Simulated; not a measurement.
## Ge_Si in Si (Fd-3m), charge −1

Aim: the structure, spin and electronic states of Ge_Si in Si (Fd-3m) with charge −1. The model is a cell of 72 host atoms with 1 Si taken out and 1 Ge put in.

Method: plane-wave PAW DFT, PBEsol; relaxation and single points of a defect supercell at fixed charge in a uniform background.

## (1) Starting point

The cell holds 72 atoms: 71 Si and 1 Ge. Cell: a = 11.527 Å, b = 11.527 Å, c = 15.369 Å, α = 60.0°, β = 60.0°, γ = 60.0°. It derives from Si (space group Fd-3m). Nearest the centre at fractional (0.583, 0.583, 0.438): Ge35 at 0.00 Å, Si44 at 2.35 Å, Si60 at 2.35 Å, Si36 at 2.35 Å, Si38 at 2.35 Å, Si59 at 3.84 Å, Si43 at 3.84 Å, Si57 at 3.84 Å. The cell carries charge −1.

The host's dielectric constants go in as inputs: 13.29 for the electrons alone, 13.29 with the ions, computed on the host (DFPT, PBEsol).

The cell's shortest repeat is 11.5 Å.

The run is spin-polarised, with the moment locked to 1 μB.

## (2) Geometry, PBEsol

The atoms start from small random displacements, which break the site symmetry. Forces are taken at the zone centre alone. The cell holds 1 electron more than the neutral one, with a uniform background that keeps it neutral on the whole. The electron count is odd, so at least one spin is unpaired; this run locks the moment at 1 μB.

Input file qm1_M1.relax/input.yaml:

```yaml
crystal:
  lattice:
    - [0.0, 8.15058446, 8.15058446]
    - [8.15058446, 0.0, 8.15058446]
    - [10.86744594, 10.86744594, 0.0]
  atoms:
    - { symbol: Si, position: [0.25, 0.25, 0.1875] }
    - { symbol: Si, position: [0.16666667, 0.16666667, 0.125] }
    - { symbol: Si, position: [0.25, 0.25, 0.4375] }
    - { symbol: Si, position: [0.16666667, 0.16666667, 0.375] }
    - { symbol: Si, position: [0.25, 0.25, 0.6875] }
    - { symbol: Si, position: [0.16666667, 0.16666667, 0.625] }
    - { symbol: Si, position: [0.25, 0.25, 0.9375] }
    - { symbol: Si, position: [0.16666667, 0.16666667, 0.875] }
    - { symbol: Si, position: [0.25, 0.58333333, 0.1875] }
    - { symbol: Si, position: [0.16666667, 0.5, 0.125] }
    - { symbol: Si, position: [0.25, 0.58333333, 0.4375] }
    - { symbol: Si, position: [0.16666667, 0.5, 0.375] }
    - { symbol: Si, position: [0.25, 0.58333333, 0.6875] }
    - { symbol: Si, position: [0.16666667, 0.5, 0.625] }
    - { symbol: Si, position: [0.25, 0.58333333, 0.9375] }
    - { symbol: Si, position: [0.16666667, 0.5, 0.875] }
    - { symbol: Si, position: [0.25, 0.91666667, 0.1875] }
    - { symbol: Si, position: [0.16666667, 0.83333333, 0.125] }
    - { symbol: Si, position: [0.25, 0.91666667, 0.4375] }
    - { symbol: Si, position: [0.16666667, 0.83333333, 0.375] }
    - { symbol: Si, position: [0.25, 0.91666667, 0.6875] }
    - { symbol: Si, position: [0.16666667, 0.83333333, 0.625] }
    - { symbol: Si, position: [0.25, 0.91666667, 0.9375] }
    - { symbol: Si, position: [0.16666667, 0.83333333, 0.875] }
    - { symbol: Si, position: [0.58333333, 0.25, 0.1875] }
    - { symbol: Si, position: [0.5, 0.16666667, 0.125] }
    - { symbol: Si, position: [0.58333333, 0.25, 0.4375] }
    - { symbol: Si, position: [0.5, 0.16666667, 0.375] }
    - { symbol: Si, position: [0.58333333, 0.25, 0.6875] }
    - { symbol: Si, position: [0.5, 0.16666667, 0.625] }
    - { symbol: Si, position: [0.58333333, 0.25, 0.9375] }
    - { symbol: Si, position: [0.5, 0.16666667, 0.875] }
    - { symbol: Si, position: [0.58333333, 0.58333333, 0.1875] }
    - { symbol: Si, position: [0.5, 0.5, 0.125] }
    - { symbol: Ge, position: [0.58333333, 0.58333333, 0.4375] }
    - { symbol: Si, position: [0.5, 0.5, 0.375] }
    - { symbol: Si, position: [0.58333333, 0.58333333, 0.6875] }
    - { symbol: Si, position: [0.5, 0.5, 0.625] }
    - { symbol: Si, position: [0.58333333, 0.58333333, 0.9375] }
    - { symbol: Si, position: [0.5, 0.5, 0.875] }
    - { symbol: Si, position: [0.58333333, 0.91666667, 0.1875] }
    - { symbol: Si, position: [0.5, 0.83333333, 0.125] }
    - { symbol: Si, position: [0.58333333, 0.91666667, 0.4375] }
    - { symbol: Si, position: [0.5, 0.83333333, 0.375] }
    - { symbol: Si, position: [0.58333333, 0.91666667, 0.6875] }
    - { symbol: Si, position: [0.5, 0.83333333, 0.625] }
    - { symbol: Si, position: [0.58333333, 0.91666667, 0.9375] }
    - { symbol: Si, position: [0.5, 0.83333333, 0.875] }
    - { symbol: Si, position: [0.91666667, 0.25, 0.1875] }
    - { symbol: Si, position: [0.83333333, 0.16666667, 0.125] }
    - { symbol: Si, position: [0.91666667, 0.25, 0.4375] }
    - { symbol: Si, position: [0.83333333, 0.16666667, 0.375] }
    - { symbol: Si, position: [0.91666667, 0.25, 0.6875] }
    - { symbol: Si, position: [0.83333333, 0.16666667, 0.625] }
    - { symbol: Si, position: [0.91666667, 0.25, 0.9375] }
    - { symbol: Si, position: [0.83333333, 0.16666667, 0.875] }
    - { symbol: Si, position: [0.91666667, 0.58333333, 0.1875] }
    - { symbol: Si, position: [0.83333333, 0.5, 0.125] }
    - { symbol: Si, position: [0.91666667, 0.58333333, 0.4375] }
    - { symbol: Si, position: [0.83333333, 0.5, 0.375] }
    - { symbol: Si, position: [0.91666667, 0.58333333, 0.6875] }
    - { symbol: Si, position: [0.83333333, 0.5, 0.625] }
    - { symbol: Si, position: [0.91666667, 0.58333333, 0.9375] }
    - { symbol: Si, position: [0.83333333, 0.5, 0.875] }
    - { symbol: Si, position: [0.91666667, 0.91666667, 0.1875] }
    - { symbol: Si, position: [0.83333333, 0.83333333, 0.125] }
    - { symbol: Si, position: [0.91666667, 0.91666667, 0.4375] }
    - { symbol: Si, position: [0.83333333, 0.83333333, 0.375] }
    - { symbol: Si, position: [0.91666667, 0.91666667, 0.6875] }
    - { symbol: Si, position: [0.83333333, 0.83333333, 0.625] }
    - { symbol: Si, position: [0.91666667, 0.91666667, 0.9375] }
    - { symbol: Si, position: [0.83333333, 0.83333333, 0.875] }
  host:
    repeats: [3, 3, 4]
    atoms:
      - { symbol: Si, position: [0.75, 0.75, 0.75] }
      - { symbol: Si, position: [0.5, 0.5, 0.5] }
total_charge: -1
basis:
  ecutwfc: 420
  xc_grid: 2
hamiltonian:
  xc: pbesol
kpoints:
  mp_grid: { grid: [1, 1, 1] }
magnetization:
  spin_polarized: true
  initial_magnetization: 1
  spin_locking: { lock_magnetization: hard }
scf:
  occupations: { method: fixed }
  max_iter: 100
output:
  forces: true
  charged_corrections:
    epsilon: 13.29
    static_epsilon: 13.29
    defect_position: [0.583333, 0.583333, 0.4375]
relax:
  f_tol: 0.02
  max_steps: 80
  random_displacement: { seed: 3837 }
checkpoint:
  write: "../qm1_M1.relax.run"
  compress: false
  write_wavefunctions: true
  write_every: 100000
```

Launch:

```sh
> dft run input.yaml --threads 4 --pin off --max-ram 6594MiB --backend cpu --events-out ev --progress --plain --runs-dir out
```

Numbers of over 12 decimals in the logs are rounded to 6 here.

The program printed:

```text
[... repeated set-up lines and file paths are left out, and long positions are rounded to six places ...]
Engine: dft, x86_64-unknown-linux-gnu
Pseudopotentials: kind: paw
Pseudopotential: Si, paw, valence charge 4, recommended cutoff 420 eV (normal), Si.paw
Pseudopotential: Ge, paw, valence charge 14, recommended cutoff 420 eV (normal), Ge.paw
Functional definition: PBEsol
  exchange = pbesol_x
  correlation = pbesol_c
Crystal: 72 atoms, lattice volume = 1443.893 Å³
Basis set: ecut = 420 eV, 28153 PW (Γ), exchange–correlation on 160×160×216 points (8 copies of the dense FFT grid, shifted against one another)
Bands: 222, of which v1, the nominal top of the filled ones, is band 150 counted from 1 (149 counted from 0)
Symmetry: 1 space group operations
k-points: 1
Non-local potential: Si, projectors of the file, l = 0: 2, l = 1: 2, l = 2: 2
Non-local potential: Ge, projectors of the file, l = 0: 2, l = 1: 2, l = 2: 3, l = 3: 1
PAW form: soft (Blöchl's): semilocal exchange-correlation on the pseudo side does not see the compensation charge
PAW frozen core: Si, regenerated for the run's functional, and the local potential with it (the file was generated under x = pbe(κ = 0.804, μ = 0.219515), c = pbe(β = 0.066725))
PAW frozen core: Ge, regenerated for the run's functional, and the local potential with it (the file was generated under x = pbe(κ = 0.804, μ = 0.219515), c = pbe(β = 0.066725))
PAW one-centre angular grid: Si, 110 points (default); XC on 64 Gauss nodes
PAW one-centre angular grid: Ge, 590 points (default); XC on 64 Gauss nodes
Initial density: superposition of atomic densities (chi_scale 0.1, normalization cell)
Starting moments: Σ|m| = 1 μB on 72 of 72 sites
Initial wavefunctions: pseudopotential atomic-orbital guess
Functional: x = pbesol(κ = 0.804, μ = 0.123457), c = pbesol(β = 0.046)
SCF iter   1: F=—  HF=-48366.826376 eV  |F-HF|=—  |Δ(HF+E_count)|=         —  Δρ=2.43e-2 (↑2.40e-2 ↓2.43e-2)  dr2=3.07e1  dr2_m=2.64e-3  M=1.000 μB ∫|m|=1.001 μB  β_m=0.30  ethr=3.10e-3  ⟨swp⟩=5.0  Hψ=1538  notcnv=0  defer=132
preconditioner: auto → Resta (q_TF=auto, 2.099 Å⁻¹)  ε∞=5.7  [insulator: Δε(μ)=0.029 eV  Ē_g=7.691 eV  n_scr=224 (ndim 8)  ℏωp=16.6 eV  f_vac=0.000  ε∞_Penn≈5.7]
spin=Collinear: Resta preconditioning applied to the charge; magnetization (m = ρ↑ − ρ↓) channel mixes plain (no charge-response kernel on spin).
SCF iter   2: F=—  HF=-48362.884568 eV  |F-HF|=—  |Δ(HF+E_count)|=    3.94e0  Δρ=1.81e-2 (↑1.79e-2 ↓1.81e-2)  dr2=1.74e1  dr2_m=1.49e-3  M=1.000 μB ∫|m|=1.009 μB  β_m=0.65  ethr=3.10e-3  ⟨swp⟩=1.0  Hψ=460  notcnv=0  defer=128
SCF iter   3: F=—  HF=-48357.909304 eV  |F-HF|=—  |Δ(HF+E_count)|=    4.98e0  Δρ=1.55e-3 (↑1.55e-3 ↓1.55e-3)  dr2=1.08e-1  dr2_m=1.45e-5  M=1.000 μB ∫|m|=1.105 μB  β_m=0.71  ethr=3.10e-3  ⟨swp⟩=2.0  Hψ=615  notcnv=0  defer=135
SCF iter   4: F=—  HF=-48357.953128 eV  |F-HF|=—  |Δ(HF+E_count)|=   4.38e-2  Δρ=7.62e-4 (↑7.62e-4 ↓7.56e-4)  dr2=3.22e-2  dr2_m=6.97e-6  M=1.000 μB ∫|m|=1.112 μB  β_m=0.77  ethr=3.61e-5  ⟨swp⟩=2.0  Hψ=691  notcnv=0  defer=141
SCF iter   5: F=—  HF=-48357.968027 eV  |F-HF|=—  |Δ(HF+E_count)|=   1.49e-2  Δρ=2.85e-4 (↑2.84e-4 ↓2.85e-4)  dr2=6.94e-3  dr2_m=1.24e-6  M=1.000 μB ∫|m|=1.117 μB  β_m=0.84  ethr=1.08e-5  ⟨swp⟩=2.0  Hψ=619  notcnv=0  defer=141
SCF iter   6: F=—  HF=-48357.973248 eV  |F-HF|=—  |Δ(HF+E_count)|=   5.22e-3  Δρ=6.90e-5 (↑6.87e-5 ↓6.90e-5)  dr2=5.85e-4  dr2_m=1.43e-7  M=1.000 μB ∫|m|=1.119 μB  β_m=0.82  ethr=2.32e-6  ⟨swp⟩=2.0  Hψ=559  notcnv=0  defer=141
SCF iter   7: F=—  HF=-48357.973563 eV  |F-HF|=—  |Δ(HF+E_count)|=   3.14e-4  Δρ=1.35e-5 (↑1.35e-5 ↓1.32e-5)  dr2=1.70e-5  dr2_m=2.63e-8  M=1.000 μB ∫|m|=1.120 μB  β_m=0.91  ethr=1.96e-7  ⟨swp⟩=2.0  Hψ=491  notcnv=0  defer=141
SCF iter   8: F=-48357.973579 eV  HF=-48357.973581 eV  |F-HF|=1.49e-6  |Δ(HF+E_count)|=   1.82e-5  Δρ=3.59e-6 (↑3.59e-6 ↓3.43e-6)  dr2=2.45e-6  dr2_m=3.94e-9  M=1.000 μB ∫|m|=1.120 μB  ethr=3.34e-9  ⟨swp⟩=4.0  Hψ=1095  notcnv=0
SCF 1 converged in 8 iterations: F = -48357.973579 eV  dr2 = 2.45e-6
  greatest PAW one-centre occupation: 0.998 electrons in one spin orbital (limit 2), on the Ge atom at site 34 (counted from 0), in its partial waves of l = 2
relax step   1: F+E_penalty+E_count = -48357.97357925 eV  Δ(F+E_penalty+E_count) = +0.000e0 eV  max|allowed force component| = 1.365e0 eV/Å  Δτ_max = 0.0000 Å  (8 SCF iters, dr2 threshold 1.00e-5 eV, accepted)
[... the SCF cycles and remarks between the steps are left out from here to the last step ...]
relax step   2: F+E_penalty+E_count = -48359.77824819 eV  Δ(F+E_penalty+E_count) = -1.805e0 eV  max|allowed force component| = 3.876e-1 eV/Å  Δτ_max = 0.0803 Å  (5 SCF iters, dr2 threshold 1.00e-4 eV, accepted)
relax step   3: F+E_penalty+E_count = -48359.92808772 eV  Δ(F+E_penalty+E_count) = -1.498e-1 eV  max|allowed force component| = 3.828e-2 eV/Å  Δτ_max = 0.0329 Å  (5 SCF iters, dr2 threshold 9.39e-6 eV, accepted)
relax step   4: F+E_penalty+E_count = -48359.92356035 eV  Δ(F+E_penalty+E_count) = +4.527e-3 eV  max|allowed force component| = 1.254e-1 eV/Å  Δτ_max = 0.0239 Å  (8 SCF iters, rejected (line search))
SCF iter   1: F=—  HF=-48359.930293 eV  |F-HF|=—  |Δ(HF+E_count)|=         —  Δρ=3.43e-4 (↑3.38e-4 ↓3.43e-4)  dr2=4.77e-3  dr2_m=2.81e-6  M=1.000 μB ∫|m|=1.117 μB  β_m=0.30  ethr=1.54e-5  ⟨swp⟩=5.0  Hψ=863  notcnv=0  defer=140
SCF iter   2: F=—  HF=-48359.929900 eV  |F-HF|=—  |Δ(HF+E_count)|=   3.93e-4  Δρ=2.53e-4 (↑2.49e-4 ↓2.53e-4)  dr2=2.51e-3  dr2_m=1.53e-6  M=1.000 μB ∫|m|=1.117 μB  β_m=0.65  ethr=1.60e-6  ⟨swp⟩=1.0  Hψ=460  notcnv=0  defer=139
SCF iter   3: F=—  HF=-48359.929407 eV  |F-HF|=—  |Δ(HF+E_count)|=   4.93e-4  Δρ=1.34e-5 (↑1.34e-5 ↓1.34e-5)  dr2=1.16e-5  dr2_m=2.26e-8  M=1.000 μB ∫|m|=1.117 μB  β_m=0.73  ethr=8.41e-7  ⟨swp⟩=3.0  Hψ=609  notcnv=0  defer=138
SCF iter   4: F=—  HF=-48359.929834 eV  |F-HF|=—  |Δ(HF+E_count)|=   4.27e-4  Δρ=4.29e-6 (↑4.29e-6 ↓4.11e-6)  dr2=1.11e-6  dr2_m=7.23e-9  M=1.000 μB ∫|m|=1.117 μB  β_m=0.84  ethr=3.88e-9  ⟨swp⟩=2.0  Hψ=521  notcnv=0  defer=134
SCF iter   5: F=—  HF=-48359.929834 eV  |F-HF|=—  |Δ(HF+E_count)|=   3.07e-7  Δρ=1.31e-6 (↑1.31e-6 ↓1.14e-6)  dr2=1.89e-7  dr2_m=1.33e-9  M=1.000 μB ∫|m|=1.117 μB  β_m=0.87  ethr=3.72e-10  ⟨swp⟩=2.0  Hψ=609  notcnv=0  defer=134
iter 6 did not close the SCF: its close was put off for a magnetic moment that had not settled (scf_convergence_deferred on its scf_iter line)
SCF iter   6: F=-48359.929834 eV  HF=-48359.929834 eV  |F-HF|=7.48e-9  |Δ(HF+E_count)|=   2.22e-8  Δρ=5.51e-7 (↑5.51e-7 ↓4.16e-7)  dr2=1.80e-8  dr2_m=3.78e-10  M=1.000 μB ∫|m|=1.117 μB  β_m=0.90  ethr=3.34e-11  ⟨swp⟩=4.0  Hψ=1079  notcnv=0
SCF iter   7: F=-48359.929834 eV  HF=-48359.929834 eV  |F-HF|=5.37e-9  |Δ(HF+E_count)|=   4.75e-9  Δρ=2.70e-7 (↑2.70e-7 ↓2.06e-7)  dr2=4.29e-9  dr2_m=7.81e-11  M=1.000 μB ∫|m|=1.117 μB  ethr=6.01e-12  ⟨swp⟩=1.0  Hψ=1061  notcnv=0
SCF 5 converged in 7 iterations: F = -48359.929834 eV  dr2 = 4.29e-9
relax step   5: F+E_penalty+E_count = -48359.92983404 eV  Δ(F+E_penalty+E_count) = -1.746e-3 eV  max|allowed force component| = 5.551e-3 eV/Å  Δτ_max = 0.0062 Å  (7 SCF iters, accepted)
NSCF: frozen V_eff on 1 k-points
the band table was solved once a step of the walk had ended and its energy, with any forces and stress, was formed, with the checks that follow a solve (2342 applications of the Hamiltonian). They found nothing against the state; [...]
SCF converged after 7 iterations
Stability checked in part: among states of this total moment the steps that led to this state did not find it unstable. No probe was made; neither looks for a lower state of another moment (fixed_total_moment; see scf.lower_state_search)
Magnetization: 1.0000 μB (150.0000 up, 149.0000 down)
Absolute magnetization: 1.1195 μB (∫|ρ↑−ρ↓|, with the PAW one-centre terms)
Spin contamination: 0.0004 ħ² per cell (⟨S²⟩ above its minimum at these occupations)
Per-site moments (μB) at R_I (Å): [(0.00384551, 0.968245), (0.00372517, 0.967831), (0.00403364, 0.968011), [... 69 left out ...]
Free energy (F): -48359.929834 eV
Harris-Foulkes:  -48359.929834 eV  (|F-HF|=5.37e-9)
Internal energy: -48359.929834 eV  (E = F + TS)
E sigma→0 (E₀):  -48359.929834 eV
Fermi energy:    6.814759 (↑ 6.814759, ↓ 6.281226) eV
--- Per-component energies (eV) ---
  E_band       = 175.927883
  E_kinetic    = 3017.058851
  E_local      = -5347.297659  (includes V_loc(G=0)·N_el)
  E_nonlocal   = 2267.873004
  E_hartree    = 2069.614659
  E_xc         = -3966.855672
  E_vxc        = -3403.530745  (∫ρ·V_xc dr)
  E_paw        = -37412.266223  (= ΣΔE_a)
  E_vpaw       = -497.408043  (= ΣTr[D̂ρ^β])
  E_aug_tail   = 0.000689  (compensation charges beyond the density's cutoff)
  E_ewald      = -8991.216225
  E_core_change = 3.158743  (= ΣΔE_core)
  E_smearing   = -0.000000  (= −TS)
  E_closure    = -0.000000  (closes the sum)
  E_deformation_potential = -12.595780  (in the stress; not in F)
  Σ components = -48359.929834   (vs F -48359.929834, Δ=0.00e0)
--- Forces (eV/Å), atoms counted from 1 ---
  atom   1  Si    -0.00114115    -0.00100323     0.00000106
  atom   2  Si     0.00069486     0.00090844    -0.00058259
  [... 8 atoms left out ...]
  atom  11  Si    -0.00096129     0.00322543     0.00135076
  [... 1 atom left out ...]
  atom  13  Si    -0.00178275    -0.00255666    -0.00030170
  [... 13 atoms left out ...]
  atom  27  Si     0.00154611    -0.00122916     0.00243027
  [... 1 atom left out ...]
  atom  29  Si    -0.00206586     0.00053786     0.00272007
  [... 3 atoms left out ...]
  atom  33  Si    -0.00262046    -0.00244598     0.00144189
  [... 1 atom left out ...]
  atom  35  Ge     0.00476430     0.00472199    -0.00115704
  atom  36  Si    -0.00313117    -0.00090034    -0.00183975
  [... 1 atom left out ...]
  atom  38  Si    -0.00431605    -0.00233014    -0.00035723
  [... 5 atoms left out ...]
  atom  44  Si     0.00062498    -0.00288293    -0.00167292
  [... 15 atoms left out ...]
  atom  60  Si     0.00040772     0.00008892    -0.00005891
  [... 12 atoms left out ...]
  max |Σ_I F_I| component: 1.50e-6 eV/Å
--- Charged-cell corrections in eV (Makov–Payne, q = -1.000 e, ε = 13.290) ---
  F (periodic)     = -48359.929834  (uncorrected; the corrections below are reported, never added to it)
  E_corr1          = +0.136236  (monopole, q²α_M/2εL)
  F Makov-Payne    = -48359.793598  (F + E_corr1; no measured alignment; for a localised charge, not one spread in a band: unchecked)
  no potential alignment in this run, which stands beside a crystal: run the host's input off dft write-host-input, and read the two finished runs by dft place-levels (neither reads a slab, a wire or a sheet, whose cell leaves a vacuum)
--- Band table (eV) ---
  k-point 0 ↑: bands = ["-17.8259", "-17.8160", "-17.8102", "-17.7909", [... 214 left out ...] "10.2874", "10.2930", "10.3030", "10.3219"]
  k-point 0 ↓: bands = ["-17.8243", "-17.8142", "-17.8089", "-17.7885", [... 214 left out ...] "10.2981", "10.3164", "10.3278", "10.3458"]
--- Relaxed structure (5 steps of the walk, 4 accepted, 0 SCFs on fresh bases) ---
  F+E_penalty+E_count = -48359.92983404 eV   max|allowed force component| = 5.551e-3 eV/Å
  atoms:
    - { symbol: Si, position: [0.249435, 0.249822, 0.187728] }
    - { symbol: Si, position: [0.166312, 0.166703, 0.124981] }
    [... 8 atoms left out ...]
    - { symbol: Si, position: [0.249181, 0.582994, 0.437758] }
    [... 1 atom left out ...]
    - { symbol: Si, position: [0.248715, 0.583363, 0.688470] }
    [... 13 atoms left out ...]
    - { symbol: Si, position: [0.582566, 0.249588, 0.437762] }
    [... 1 atom left out ...]
    - { symbol: Si, position: [0.582816, 0.249090, 0.688485] }
    [... 3 atoms left out ...]
    - { symbol: Si, position: [0.582667, 0.582932, 0.187783] }
    [... 1 atom left out ...]
    - { symbol: Ge, position: [0.582550, 0.582839, 0.438429] }
    - { symbol: Si, position: [0.498209, 0.498619, 0.374449] }
    [... 1 atom left out ...]
    - { symbol: Si, position: [0.497875, 0.498257, 0.628718] }
    [... 5 atoms left out ...]
    - { symbol: Si, position: [0.498635, 0.836715, 0.373855] }
    [... 15 atoms left out ...]
    - { symbol: Si, position: [0.836434, 0.498936, 0.373829] }
    [... 12 atoms left out ...]
```

The job ended after 45 s (4 threads of Intel Xeon Platinum 8488C (Sapphire Rapids), shared host; peak memory 2.3 GiB).

Step by step:

```tsv
step	energy less that of the first step (eV)	largest force component (eV/Å)
1	0.0000	1.3650
2	-1.8047	0.3876
3	-1.9545	0.0383
4	-1.9500	0.1254
5	-1.9563	0.0056
```

Relaxation step 4 was tried and not accepted.

The atoms that moved most (Å, from the sites as typed, ahead of the random displacement, the mean shift of all atoms taken out):

```tsv
atom	dx	dy	dz	length
Si38	0.025	0.025	-0.026	0.044
Si60	-0.022	0.015	0.022	0.034
Si44	0.014	-0.022	0.022	0.034
Si36	-0.018	-0.019	-0.021	0.033
Si37	0.008	0.010	0.001	0.013
Si13	0.010	0.002	-0.005	0.011
Si29	0.002	0.009	-0.007	0.011
Ge35	0.005	0.006	-0.005	0.009
```

The largest force component ends at 0.0056 eV/Å, within the tolerance of 0.02 eV/Å. The energy fell by 1.96 eV, counted from the randomly displaced start.

Neighbours of Ge35 at the end:

```tsv
atom	distance (Å)
Si38	2.388
Si36	2.389
Si44	2.389
Si60	2.389
Si59	3.845
Si29	3.845
Si13	3.845
Si43	3.846
Si27	3.846
Si11	3.847
Si37	3.847
Si19	3.848
Si51	3.848
Si33	3.851
Si41	3.855
Si57	3.856
```

[end of part 1 of 2]

[Logs are printed without paths, hosts, clocks, repeated set-up lines and the standing remarks that a program may print on its own settings, such as how far it seeks lower states.]

[Hosts, paths, dates, database ids (printed as entryN), source tags and the programs' standing remarks are cut or masked in the printed files.]

[A defect's name tells the site on which it was built; relaxed atoms can leave that site.]

[For some hosts the program warned that the k-mesh of the response run may be too coarse for force constants and the static dielectric constant; such warnings are not shown here.]
